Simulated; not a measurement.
# Cu2O (Pn-3m): the host for defect calculations, part 2 of 2

Aim: the runs on the perfect crystal Cu2O (Pn-3m) that a defect calculation needs first.

Plane-wave PAW DFT, PBEsol; relaxation of the host's cell and atoms; PAW set soft_1 (the session's first sound run).

So far. Step 3 (Dielectric tensors of the host): The electronic dielectric tensor is isotropic, 9.75. The static dielectric tensor is isotropic, 10.68.

## (6) Defect free supercell relaxed from its symmetric sites

This cell, the one that will hold the defects, is built from the relaxed host. Its coarser k-points can move the atoms a little, so it is relaxed from the symmetric sites, as the reference for the test of stability.

This step: plane-wave PAW DFT, PBEsol; relaxation of the defect-free supercell from its symmetric sites; PAW set soft_1.

Contents of pristine.symmetric/input.yaml:

```yaml
crystal:
  lattice:
    - [0.0, 8.4442445951, 8.4442445951]
    - [8.4442445951, 0.0, 8.4442445951]
    - [8.4442445951, 8.4442445951, 0.0]
  atoms:
    - { symbol: Cu, position: [0.0625, 0.0625, 0.0625] }
    - { symbol: Cu, position: [0.3125, 0.3125, 0.3125] }
    - { symbol: Cu, position: [0.0625, 0.0625, 0.3125] }
    - { symbol: Cu, position: [0.3125, 0.3125, 0.0625] }
    - { symbol: Cu, position: [0.0625, 0.3125, 0.0625] }
    - { symbol: Cu, position: [0.3125, 0.0625, 0.3125] }
    - { symbol: Cu, position: [0.0625, 0.3125, 0.3125] }
    - { symbol: Cu, position: [0.3125, 0.0625, 0.0625] }
    - { symbol: O, position: [0.0, 0.0, 0.0] }
    - { symbol: O, position: [0.25, 0.25, 0.25] }
    - { symbol: O, position: [0.125, 0.125, 0.125] }
    - { symbol: O, position: [0.375, 0.375, 0.375] }
    - { symbol: Cu, position: [0.0625, 0.0625, 0.5625] }
    - { symbol: Cu, position: [0.3125, 0.3125, 0.8125] }
    - { symbol: Cu, position: [0.0625, 0.0625, 0.8125] }
    - { symbol: Cu, position: [0.3125, 0.3125, 0.5625] }
    - { symbol: Cu, position: [0.0625, 0.3125, 0.5625] }
    - { symbol: Cu, position: [0.3125, 0.0625, 0.8125] }
    - { symbol: Cu, position: [0.0625, 0.3125, 0.8125] }
    - { symbol: Cu, position: [0.3125, 0.0625, 0.5625] }
    - { symbol: O, position: [0.0, 0.0, 0.5] }
    - { symbol: O, position: [0.25, 0.25, 0.75] }
    - { symbol: O, position: [0.125, 0.125, 0.625] }
    - { symbol: O, position: [0.375, 0.375, 0.875] }
    - { symbol: Cu, position: [0.0625, 0.5625, 0.0625] }
    - { symbol: Cu, position: [0.3125, 0.8125, 0.3125] }
    - { symbol: Cu, position: [0.0625, 0.5625, 0.3125] }
    - { symbol: Cu, position: [0.3125, 0.8125, 0.0625] }
    - { symbol: Cu, position: [0.0625, 0.8125, 0.0625] }
    - { symbol: Cu, position: [0.3125, 0.5625, 0.3125] }
[... 60 atom lines left out ...]
    - { symbol: Cu, position: [0.5625, 0.8125, 0.8125] }
    - { symbol: Cu, position: [0.8125, 0.5625, 0.5625] }
    - { symbol: O, position: [0.5, 0.5, 0.5] }
    - { symbol: O, position: [0.75, 0.75, 0.75] }
    - { symbol: O, position: [0.625, 0.625, 0.625] }
    - { symbol: O, position: [0.875, 0.875, 0.875] }
basis:
  ecutwfc: 420
  xc_grid: 2
hamiltonian:
  xc: pbesol
  pseudopotentials: { kind: paw, paw: { folder: soft_1 }, xc_functional: pbe }
kpoints:
  mp_grid: { grid: [1, 1, 1], shift: [0.25, 0.25, 0.25] }
scf:
  occupations: { method: fermi_dirac, width: 0.01 }
  max_iter: 80
output:
  forces: true
relax:
  f_tol: 0.01
  max_steps: 60
  escape_saddle: false
checkpoint:
  write: "../pristine.symmetric.run"
  compress: false
  write_wavefunctions: false
  write_every: 100000
```

On the command line:

```
dft run input.yaml --threads 32 --pin off --max-ram 56524MiB --backend cuda --events-out ev --progress --plain --runs-dir out --max-vram 78GiB
```

Numbers of over 12 decimals in the logs are rounded to 6 here.

The program printed:

```text
[...]
Crystal: 96 atoms, lattice volume = 1204.238 Å³
Basis set: ecut = 420 eV, 23505 PW (Γ), exchange–correlation on 160×160×160 points (8 copies of the dense FFT grid, shifted against one another)
Bands: 845, of which v1, the nominal top of the filled ones, is band 704 counted from 1 (703 counted from 0)
[...]
k-points: 1
[...]
SCF 1 converged in 9 iterations: F = -439583.298599 eV  dr2 = 1.94e-6
[...]
relax step   1: F+E_penalty+E_count = -439583.29859857 eV  Δ(F+E_penalty+E_count) = +0.000e0 eV  max|allowed force component| = 1.034e-2 eV/Å  Δτ_max = 0.0000 Å  (9 SCF iters, dr2 threshold 2.50e-6 eV [...]
[...]
SCF iter   4: F=—  HF=-439583.298749 eV  |F-HF|=—  |Δ(HF+E_count)|=   3.37e-7  Δρ=6.37e-6  dr2=3.71e-7  ethr=3.57e-10  ⟨swp⟩=2.0  Hψ=1121  notcnv=0  defer=137
SCF iter   5: F=—  HF=-439583.298749 eV  |F-HF|=—  |Δ(HF+E_count)|=   1.15e-7  Δρ=7.10e-6  dr2=3.29e-7  ethr=7.10e-12  ⟨swp⟩=3.0  Hψ=2257  notcnv=0
[...]
SCF 2 converged in 6 iterations: F = -439583.298748 eV  dr2 = 8.27e-8
relax step   2: F+E_penalty+E_count = -439583.29874849 eV  Δ(F+E_penalty+E_count) = -1.499e-4 eV  max|allowed force component| = 7.432e-3 eV/Å  Δτ_max = 0.0003 Å  (6 SCF iters, accepted)
SCF converged after 6 iterations
[...]
```

The job ended after 3.7 s (1 × NVIDIA GB200 with 32 threads of Arm Neoverse V2, shared host; peak memory 1.4 GiB).

Hardly anything moved in the relaxation; the energy changed by under 0.2 meV an atom.

## (7) Defect free supercell relaxed from displaced atoms

This step: plane-wave PAW DFT, PBEsol; relaxation of the defect-free supercell from random displacements, a test of the host's stability; PAW set soft_1.

pristine.rattled/input.yaml, as its differences from pristine.symmetric/input.yaml of step 6:

```diff
@@ -58,6 +58,6 @@
   f_tol: 0.01
-  max_steps: 60
-  escape_saddle: false
+  max_steps: 120
+  random_displacement: { amplitude: 0.08, seed: 2784 }
 checkpoint:
-  write: "../pristine.symmetric.run"
+  write: "../pristine.rattled.run"
   compress: false
```

The program printed:

```text
[...]
Crystal: 96 atoms, lattice volume = 1204.238 Å³
Basis set: ecut = 420 eV, 23505 PW (Γ), exchange–correlation on 160×160×160 points (8 copies of the dense FFT grid, shifted against one another)
Bands: 845, of which v1, the nominal top of the filled ones, is band 704 counted from 1 (703 counted from 0)
[...]
k-points: 1
[...]
SCF iter   8: F=-439581.323294 eV  HF=-439581.323297 eV  |F-HF|=2.14e-6  |Δ(HF+E_count)|=   4.03e-5  Δρ=3.67e-5  dr2=1.89e-5  ethr=7.10e-9  ⟨swp⟩=2.0  Hψ=2254  notcnv=0
SCF 2 converged in 8 iterations: F = -439581.323294 eV  dr2 = 1.89e-5
[...]
SCF iter   1: F=—  HF=-439583.452848 eV  |F-HF|=—  |Δ(HF+E_count)|=         —  Δρ=1.75e-2  dr2=1.39e0  ethr=8.03e-4  ⟨swp⟩=5.0  Hψ=1979  notcnv=0  defer=118
[...]
SCF 5 converged in 11 iterations: F = -439583.298211 eV  dr2 = 3.75e-8
[...]
SCF 7 converged in 3 iterations: F = -439583.298872 eV  dr2 = 9.83e-9
relax step   7: F+E_penalty+E_count = -439583.29887196 eV  Δ(F+E_penalty+E_count) = -7.334e-9 eV  max|allowed force component| = 4.555e-3 eV/Å  Δτ_max = 0.0000 Å  (3 SCF iters, accepted)
SCF converged after 3 iterations
[...]
```

Run time: 8.9 s. Hardware: 1 × NVIDIA GB200 with 32 threads; peak memory 1.4 GiB; 24 s of CPU time.

The steps of the relaxation:

| step | energy less that of the first step (eV) | largest force component (eV/Å) |
| --- | --- | --- |
| 1 | 0.0000 | 3.0430 |
| 2 | -2.1870 | 2.0108 |
| 3 | -4.1603 | 0.0290 |
| 4 | -4.1603 | 0.0289 |
| 5 | -4.1619 | 0.0207 |
| 6 | -4.1625 | 0.0045 |
| 7 | -4.1625 | 0.0046 |

The relaxation ends 43 meV an atom lower than the displaced start, with a largest force component of 0.0046 eV/Å.

## (8) What came out

```
primitive cell vectors, lengths                                      : 4.222, 4.222, 4.222 Å
electronic dielectric constant                                       : 9.75
static dielectric constant                                           : 10.68
gap on the k-mesh of the response run (PBEsol)                       : 0.56 eV
supercell relaxed in its symmetry less the displaced and relaxed one : 0.000 eV
energy an atom at one point at (¼, ¼, ¼) less that on the dense mesh : 0.003 eV
```

In words: Step 7: The energy fell by 4.163 eV from the randomly displaced start; the atoms end within 0.005 Å of the sites as typed, once the mean shift is taken out. The displaced cell ends within 0.01 eV of the symmetric one relaxed in its symmetry, so no lower structure shows in this supercell. The k-mesh can miss the band edges, so this gap is an upper bound at this level. All at zero temperature.

[Logs are printed without paths, hosts, clocks, repeated set-up lines and the standing remarks that a program may print on its own settings, such as how far it seeks lower states.]

[Hosts, paths, dates, database ids (printed as entryN), source tags and the programs' standing remarks are cut or masked in the printed files.]

[Runs of the host that timed out are not shown.]

[For some hosts the program warned that the k-mesh of the response run may be too coarse for force constants and the static dielectric constant; such warnings are not always shown.]

[The program warned that the k-mesh of a response run behind this text may be too coarse: force constants, and the static dielectric constant and all else formed from them, are not shown converged.]
